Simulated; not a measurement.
# BaCo2As2: Hubbard U from linear response

Aim: a Hubbard U for Co in BaCo2As2 from linear response.

Method: functionals named at each step; plane waves, collinear spin, no spin–orbit coupling.

## 1. The starting structure

The structure is tetragonal, space group I4/mmm (No. 139). The conventional cell has a = 4.002 Å, b = 4.002 Å, c = 12.391 Å, α = 90.00°, β = 90.00°, γ = 90.00°. Nearest to Ba lie 8 As at 3.43 Å and 8 Co at 3.69 Å. Nearest to Co lie 4 As at 2.31 Å and 4 Co at 2.83 Å and 4 Ba at 3.69 Å. As has 4 Co at 2.31 Å and 4 Ba at 3.43 Å nearest. Farther neighbours are not listed.

Structure file:

```cif
data_structure
_symmetry_space_group_name_H-M 'P 1'
_symmetry_Int_Tables_number 1
_cell_length_a 6.8113
_cell_length_b 6.8113
_cell_length_c 6.8113
_cell_angle_alpha 145.832
_cell_angle_beta 145.832
_cell_angle_gamma 49.096
_cell_volume 99.23
loop_
_atom_site_label
_atom_site_type_symbol
_atom_site_fract_x
_atom_site_fract_y
_atom_site_fract_z
_atom_site_occupancy
Ba1 Ba 0.00000 0.00000 0.00000 1
Co2 Co 0.75000 0.25000 0.50000 1
Co3 Co 0.25000 0.75000 0.50000 1
As4 As 0.65708 0.65708 0.00000 1
As5 As 0.34292 0.34292 0.00000 1
```

The cell comes from a database of computed structures, and need not be the one that the compound takes in experiment.

## 2. The reference order

The response depends on the magnetic state, so a state is chosen first.

2 starts were run under PBE; the lowest per atom is taken, and its run is shown. Energies are taken at zero occupation width. All starts end ferromagnetic.

input.yaml

```yaml
crystal:
  lattice:
    - [-2.000967843, 2.000967843, 6.195605627]
    - [2.000967843, -2.000967843, 6.195605627]
    - [2.000967843, 2.000967843, -6.195605627]
  atoms:
    - { symbol: Ba, position: [0.0, 0.0, 0.0] }
    - { symbol: Co, position: [0.75, 0.25, 0.5], spin: 2.0 }
    - { symbol: Co, position: [0.25, 0.75, 0.5], spin: 2.0 }
    - { symbol: As, position: [0.65708188, 0.65708188, 0.0] }
    - { symbol: As, position: [0.34291812, 0.34291812, 0.0] }
magnetization:
  spin_polarized: true
kpoints:
  mp_grid: { grid: [11, 11, 11] }
hamiltonian:
  xc: pbe
scf:
  occupations: { method: fermi_dirac, width: 0.09 }
output:
  eigenvalues: true
```

On the command line:

```bash
dft run input.yaml --threads 4 --pin off --max-ram 8192MiB --backend cpu --events-out ev --progress --plain --runs-dir out
```

Numbers of over 12 decimals in the logs are rounded to 6 here.

Output:

```text
basis.fft_grid_basis auto: the FFT boxes are laid along the combinations [[1, 0, 1], [0, 1, 1], [0, 0, 1]] of the cell's own vectors, 4.002, 4.002 and 6.811 Å long. The dense box has 27×27×48 points. Along the cell's own vectors, as sized, it would have 48×48×48, 3.16 times as many. Of the 16 symmetry operations that the crystal satisfies within crystal.symmetry.tolerance (time reversal apart; of a slab, those that k [...]
Engine: dft, aarch64-unknown-linux-gnu
Pseudopotentials: kind: paw
Pseudopotential: Ba, paw, valence charge 10, recommended cutoff 420 eV (normal), Ba.paw
Pseudopotential: Co, paw, valence charge 17, recommended cutoff 420 eV (normal), Co.paw
Pseudopotential: As, paw, valence charge 15, recommended cutoff 420 eV (normal), As.paw
Functional definition: PBE
  parameter kappa = 0.804
  parameter beta = 0.066725
  exchange = pbe_x(kappa = kappa, mu = beta*pi^2/3)
  correlation = pbe_c(beta = beta)
Crystal: 5 atoms, lattice volume = 99.226 Å³
Basis set: ecut = 420 eV, 1953 PW (Γ), FFT grids on a1+a3, a2+a3, a3
Bands: 47, of which v1, the nominal top of the filled ones, is band 37 counted from 1 (36 counted from 0)
Symmetry: 16 space group operations
Space group: I4/mmm (ITA 139), of the structure as read, at distance tolerance 4.6e-5 Å
Magnetic group: BNS 139.531 (UNI 1191), of the structure as read, at distance tolerance 4.6e-5 Å
k-points: 126 of 1331
Non-local potential: Ba, projectors of the file, l = 0: 3, l = 1: 2, l = 2: 2, l = 3: 2
Non-local potential: Co, projectors of the file, l = 0: 3, l = 1: 2, l = 2: 3, l = 3: 1
[...]
SCF 1 converged in 14 iterations: F = -25917.241185 eV  dr2 = 7.47e-9
[...]
SCF converged after 14 iterations
Magnetization: 1.0361 μB (37.5180 up, 36.4820 down)
Absolute magnetization: 1.1318 μB (∫|ρ↑−ρ↓|, with the PAW one-centre terms)
Spin contamination: 0.0472 ħ² per cell (⟨S²⟩ above its minimum at these occupations)
Per-site moments (μB) at R_I (Å): [(0.010111, 1.416765), (0.508229, 0.952287), (0.508229, 0.952287), (7.052455898652383e-5, 0.952287), (7.052455898669536e-5, 0.952287)]
Free energy (F): -25917.241185 eV
Harris-Foulkes:  -25917.241185 eV  (|F-HF|=6.41e-9)
Internal energy: -25917.148217 eV  (E = F + TS)
E sigma→0 (E₀):  -25917.194701 eV
Entropy (-TS):   -0.092968 eV (-18.594 meV/atom)
Fermi energy:    12.777575 eV
--- Per-component energies (eV) ---
  E_band       = -1089.919015
  E_kinetic    = 1288.995656
  E_local      = -13907.518064  (includes V_loc(G=0)·N_el)
  E_nonlocal   = -364.710765
  E_hartree    = 6582.321263
  E_xc         = -646.283831
  E_vxc        = -707.146545  (∫ρ·V_xc dr)
  E_paw        = -11935.158485  (= ΣΔE_a)
  E_vpaw       = -564.193178  (= ΣTr[D̂ρ^β])
  E_aug_tail   = 0.000217  (compensation charges beyond the density's cutoff)
  E_ewald      = -6934.794207
  E_smearing   = -0.092968  (= −TS)
  E_closure    = 0.000000  (closes the sum)
  Σ components = -25917.241185   (vs F -25917.241185, Δ=0.00e0)
--- Band table (eV; the first three rows and the last of 252) ---
  k-point 0 ↑: bands = [... 33 lower, 11.6286, 11.9281, 11.9281, 11.9286, 13.0722, 14.9322, 14.9322, 15.5543, ... 6 higher]
  k-point 1 ↑: bands = [... 33 lower, 11.5549, 11.6372, 11.8185, 12.1773, 13.1159, 14.1924, 15.0781, 15.2687, ... 6 higher]
  k-point 2 ↑: bands = [... 33 lower, 11.4665, 11.5056, 11.5617, 12.2883, 13.1207, 13.5119, 14.8182, 15.5397, ... 6 higher]
  k-point 125 ↓: bands = [... 33 lower, 12.0832, 12.3198, 12.5812, 12.7607, 13.0326, 13.8349, 14.6827, 14.9325, ... 6 higher]
```

Elapsed: 29 s, on 4 threads of Arm Neoverse V2, shared host; peak memory 1 GiB; 1.9 min of CPU time.

Reading the cycles: dr2 is the Hartree energy of the density residual (eV), the measure of convergence; HF is the Harris–Foulkes estimate of the energy, which meets the free energy F at convergence.

```csv
start,atoms,final state,energy (meV an atom)
parallel ++,5,ferromagnetic,0.0
compensated +−,5,ferromagnetic,0.0
```

Spin moment in the sphere by atom:

```csv
atom,spin moment in the sphere (μB)
Ba1,0.010
Co2,0.508
Co3,0.508
As4,0.000
As5,0.000
```

Spin density of the compensated +− start:

Spin density in the ac plane of the conventional cell at fractional y = 0.000, with atoms of Ba and Co and As within 0.2 Å of it.

Ten even steps from '0' (-1.2 e/Å³) to '9' (0.0 e/Å³), each cell a mean:
```
99999999999999
99999999999999
99999999999999
99999999999999
99999999999999
99999830699999
99999964799999
99999999999999
99999999999999
99999999999999
99999999999999
99999999999999
99999999999999
99999999999999
99999999999999
99999999999999
99999999999999
99999830699999
99999964799999
99999999999999
99999999999999
99999999999999
99999999999999
99999999999999
```
Columns run along a (4.0 Å), rows up along c (12.4 Å), edges of the conventional cell, whose origin can differ from the input's. Atoms in or near the plane, at fractional coordinates: Ba at (0.00, 0.00), Co at (0.50, 0.75), Co at (0.50, 0.25), As at (0.00, 0.66), As at (0.00, 0.34).

## 3. PBE

A run without U, to see what the plain functional makes of this start.

input.yaml: that of step 2 with these lines changed.

```diff
@@ -7,4 +7,4 @@
     - { symbol: Ba, position: [0.0, 0.0, 0.0] }
-    - { symbol: Co, position: [0.75, 0.25, 0.5], spin: 2.0 }
-    - { symbol: Co, position: [0.25, 0.75, 0.5], spin: 2.0 }
+    - { symbol: Co, position: [0.75, 0.25, 0.5], spin: 0.6 }
+    - { symbol: Co, position: [0.25, 0.75, 0.5], spin: 0.6 }
     - { symbol: As, position: [0.65708188, 0.65708188, 0.0] }
@@ -18,3 +18,3 @@
 scf:
-  occupations: { method: fermi_dirac, width: 0.09 }
+  occupations: { method: fermi_dirac, width: 0.1 }
 output:
```

Output:

```text
[...]
Crystal: 5 atoms, lattice volume = 99.226 Å³
Basis set: ecut = 420 eV, 1953 PW (Γ), FFT grids on a1+a3, a2+a3, a3
Bands: 46, of which v1, the nominal top of the filled ones, is band 37 counted from 1 (36 counted from 0)
Symmetry: 16 space group operations
[...]
k-points: 126 of 1331
[...]
Starting moments: Σ|m| = 1.2 μB on 2 of 5 sites
[...]
SCF iter   1: F=—  HF=-25915.738682 eV  |F-HF|=—  |Δ(HF+E_count)|=         —  Δρ=3.95e-2 (↑3.95e-2 ↓2.34e-2)  dr2=6.71e0  dr2_m=2.58e-1  M=0.576 μB ∫|m|=0.678 μB  β_m=0.30  ethr=3.10e-3  ⟨swp⟩=9.2  Hψ=56074  notcnv=0  defer=58
[...]
SCF iter  14: F=-25917.252217 eV  HF=-25917.252217 eV  |F-HF|=5.60e-10  |Δ(HF+E_count)|=   1.38e-9  Δρ=4.20e-7 (↑3.80e-7 ↓4.20e-7)  dr2=8.69e-10  dr2_m=1.06e-12  M=1.009 μB ∫|m|=1.101 μB  ethr=7.07e-12  ⟨swp⟩=9.8  Hψ=46882  notcnv=0
SCF 1 converged in 14 iterations: F = -25917.252217 eV  dr2 = 8.69e-10
[...]
the search or the solves at the SCF's close seem to have found levels that the self-consistency loop had missed (the run counts 2). By its estimate they hold under 1e-12 electrons; where the run keeps them, the occupations were computed again with them
SCF converged after 14 iterations
Magnetization: 1.0085 μB (37.5043 up, 36.4957 down)
Absolute magnetization: 1.1020 μB (∫|ρ↑−ρ↓|, with the PAW one-centre terms)
[...]
Per-site moments (μB) at R_I (Å): [(0.00948748, 1.416765), (0.495390, 0.952287), (0.495390, 0.952287), (0.000129443, 0.952287), (0.000129443, 0.952287)]
Free energy (F): -25917.252217 eV
[...]
Internal energy: -25917.134763 eV  (E = F + TS)
E sigma→0 (E₀):  -25917.193490 eV
Entropy (-TS):   -0.117454 eV (-23.491 meV/atom)
Fermi energy:    12.775130 eV
[...]
--- Band table (eV; the first three rows and the last of 252) ---
  k-point 0 ↑: bands = [... 33 lower, 11.6315, 11.9304, 11.9304, 11.9395, 13.0749, 14.9336, 14.9336, 15.5551, ... 5 higher]
  k-point 1 ↑: bands = [... 33 lower, 11.5578, 11.6431, 11.8207, 12.1845, 13.1185, 14.1944, 15.0798, 15.2697, ... 5 higher]
  k-point 2 ↑: bands = [... 33 lower, 11.4708, 11.5088, 11.5638, 12.2958, 13.1230, 13.5147, 14.8191, 15.5418, ... 5 higher]
  k-point 125 ↓: bands = [... 33 lower, 12.0793, 12.3127, 12.5779, 12.7547, 13.0199, 13.8321, 14.6792, 14.9288, ... 5 higher]
```

The job ended after 33 s (4 threads; peak memory 1 GiB; 1.9 min of CPU time).

Numbers from this step:

```yaml
magnetization: 1.009 μB
final_state: ferromagnetic
largest_moment: 0.495 μB
```

## 4. PBE, one cell

The cheapest recipe shifts the site in the one cell.

input.yaml: that of step 3 with these lines changed.

```diff
@@ -14,5 +14,8 @@
 kpoints:
-  mp_grid: { grid: [11, 11, 11] }
+  mp_grid: { grid: [10, 10, 10] }
 hamiltonian:
   xc: pbe
+  hubbard:
+    sites: [{ species: Co, l: d, u_eff: linear-response }]
+    projectors: ortho-atomic
 scf:
```

Output:

```text
[...]
davidson cushion auto → off  (block headroom 8 ≥ Hubbard manifold empty extent 3; pin scf.eigensolver.cushion to override)
LR-U cycle 1: input U_eff = [0.000, 0.000] eV
Crystal: 5 atoms, lattice volume = 99.226 Å³
Basis set: ecut = 420 eV, 1953 PW (Γ), FFT grids on a1+a3, a2+a3, a3
Bands: 46, of which v1, the nominal top of the filled ones, is band 37 counted from 1 (36 counted from 0)
Symmetry: 16 space group operations
[...]
k-points: 102 of 1000
[...]
Starting moments: Σ|m| = 1.2 μB on 2 of 5 sites
[...]
iter 1 solved again at ethr=2.38e-2 eV; its pass at ethr=1.00e-1 eV (dr2=1.76e1 eV) is discarded
[...]
SCF iter  11: F=—  HF=-25917.249521 eV  |F-HF|=—  |Δ(HF+E_count)|=   9.49e-4  Δρ=5.70e-4 (↑4.34e-4 ↓5.70e-4)  dr2=2.26e-5  dr2_m=2.26e-4  M=0.922 μB ∫|m|=0.998 μB  β_m=0.30  ethr=9.68e-8  ⟨swp⟩=4.0  Hψ=23536  notcnv=0  defer=4
[...]
spin-set hold released at iteration 11 (site moments contracting): the magnetisation degrees of freedom join the quasi-Newton model from the next iteration; the mixer history was flushed
SCF iter  12: F=—  HF=-25917.250378 eV  |F-HF|=—  |Δ(HF+E_count)|=   8.57e-4  Δρ=7.86e-4 (↑6.79e-4 ↓7.86e-4)  dr2=1.73e-5  dr2_m=4.84e-4  M=0.931 μB ∫|m|=1.008 μB  β_m=0.55  ethr=3.06e-8  ⟨swp⟩=4.3  Hψ=25035  notcnv=0  defer=2
[...]
SCF iter  25: F=-25917.252354 eV  HF=-25917.252354 eV  |F-HF|=1.09e-11  |Δ(HF+E_count)|=  7.28e-12  Δρ=3.83e-8 (↑1.77e-8 ↓3.83e-8)  dr2=1.93e-12  dr2_m=1.80e-13  M=1.005 μB ∫|m|=1.099 μB  ethr=1.57e-12 (applied; sched 1.00e-12)  ⟨swp⟩=2.0  Hψ=17309  notcnv=0
SCF 1 converged in 25 iterations: F = -25917.252354 eV  dr2 = 1.93e-12
[...]
Symmetry: 8 space group operations
k-points: 102 of 1000 (time reversal used)
[...]
Starting moments: Σ|m| = 1.2 μB on 2 of 5 sites; this step starts from the density that it was given
[...]
eigensolver tolerance schedule calibrated: the retry pair's looser diagonalisation under-reported the residual by θ = 0.55 (0.25/decade); ethr = c·dr2/N_el runs at the constant in force after the calibration composes with the one it found (an armed cap, an earlier calibration), c = 1.5e-2
[...]
SCF 2 converged in 17 iterations: F = -25917.151422 eV  dr2 = 2.91e-13
LR-U cycle 1: largest |computed − input| of the U and V asked for = 6.8324 eV
LR-U result after 1 cycle(s), on one cell, whose images are shifted too, at d_alpha = 0.0125 eV:
  orbit [1, 2]: n₀ = 8.0753, χ₀ = -0.8866 eV⁻¹, χ = -0.1250 eV⁻¹, U = 6.832 eV (written back: yes)
Signs of the perturbation — each orbit's converged response is one sign's alone; on orbit [1, 2], the minus sign is not solved: the plus sign's trace and free energy read its response alike
[...]
SCF 3 converged in 26 iterations: F = -25908.723058 eV  dr2 = 2.99e-9
[...]
Symmetry: 4 space group operations
k-points: 282 of 1000
[...]
SCF 4 converged in 8 iterations: F = -25909.678983 eV  dr2 = 8.78e-10
[...]
SCF 5 converged in 2 iterations: F = -25909.678983 eV  dr2 = 1.01e-10
Symmetry: 2 space group operations
k-points: 504 of 1000
[...]
SCF 6 converged in 2 iterations: F = -25909.678983 eV  dr2 = 2.21e-10
SCF converged after 2 iterations
Magnetization: 3.8240 μB (38.9120 up, 35.0880 down)
Absolute magnetization: 4.0763 μB (∫|ρ↑−ρ↓|, with the PAW one-centre terms)
[...]
Per-site moments (μB) at R_I (Å): [(0.024343, 1.416765), (1.806245, 0.952287), (1.806245, 0.952287), (-0.025315, 0.952287), (-0.025315, 0.952287)]
Free energy (F): -25909.678983 eV
[...]
Internal energy: -25909.618216 eV  (E = F + TS)
E sigma→0 (E₀):  -25909.648599 eV
Entropy (-TS):   -0.060767 eV (-12.153 meV/atom)
Fermi energy:    12.715261 eV
[...]
--- Band table (eV; the first three rows and the last of 564) ---
  k-point 0 ↑: bands = [... 33 lower, 8.1125, 9.6583, 10.0351, 10.3620, 13.2337, 13.9080, 14.2666, 14.7336, ... 5 higher]
  k-point 1 ↑: bands = [... 33 lower, 8.0555, 9.7221, 9.8868, 10.1873, 12.8926, 13.2369, 14.4325, 14.5840, ... 5 higher]
  k-point 2 ↑: bands = [... 33 lower, 8.2084, 9.5828, 9.6873, 9.8065, 12.2433, 12.4539, 14.0460, 15.5316, ... 5 higher]
  k-point 281 ↓: bands = [... 33 lower, 11.8047, 12.0407, 13.6105, 13.7371, 14.4641, 15.0734, 15.9232, 16.6989, ... 5 higher]
Occupation matrices written to <dir>
```

Elapsed: 11 min, on 4 threads; peak memory 6.8 GiB.

The response of each shell:

```csv
site,electrons,χ₀ (1/eV),χ (1/eV),U (eV)
Co2 and 1 alike,8.075,-0.8866,-0.1250,6.83
```

For Co2 the on-site elements alone give 1/χ₀ − 1/χ = 6.87 eV, the inverses of the full matrices 6.67 eV, and the program reports 6.83 eV, after an interpolation towards a dense mesh that it makes on unshifted meshes and on single cells of several shells. The state, moments and gap printed next belong to the closing SCF at this U.

Numbers from this step:

* magnetization: 3.824 μB
* final state: ferromagnetic
* largest moment: 1.806 μB

U on Co is 6.83 eV. All images of the site are shifted together here, so the value is not converged.

The run warns that the state on which the response was measured is in doubt.

(Part 1 of 2 ends here.)

[Logs and program files are shortened in this print: banners, set-up blocks, solver, clock and traceback lines can be left out without a mark of their own.]

[Logs are printed without paths, hosts, clocks, repeated set-up lines and the standing remarks that a program may print on its own settings, such as how far it seeks lower states.]

[Hosts, paths, dates, database ids (printed as entryN), source tags and the programs' standing remarks are cut or masked in the printed files.]

[Where a cell is said to come from a database of computed structures, the database is the Materials Project.]
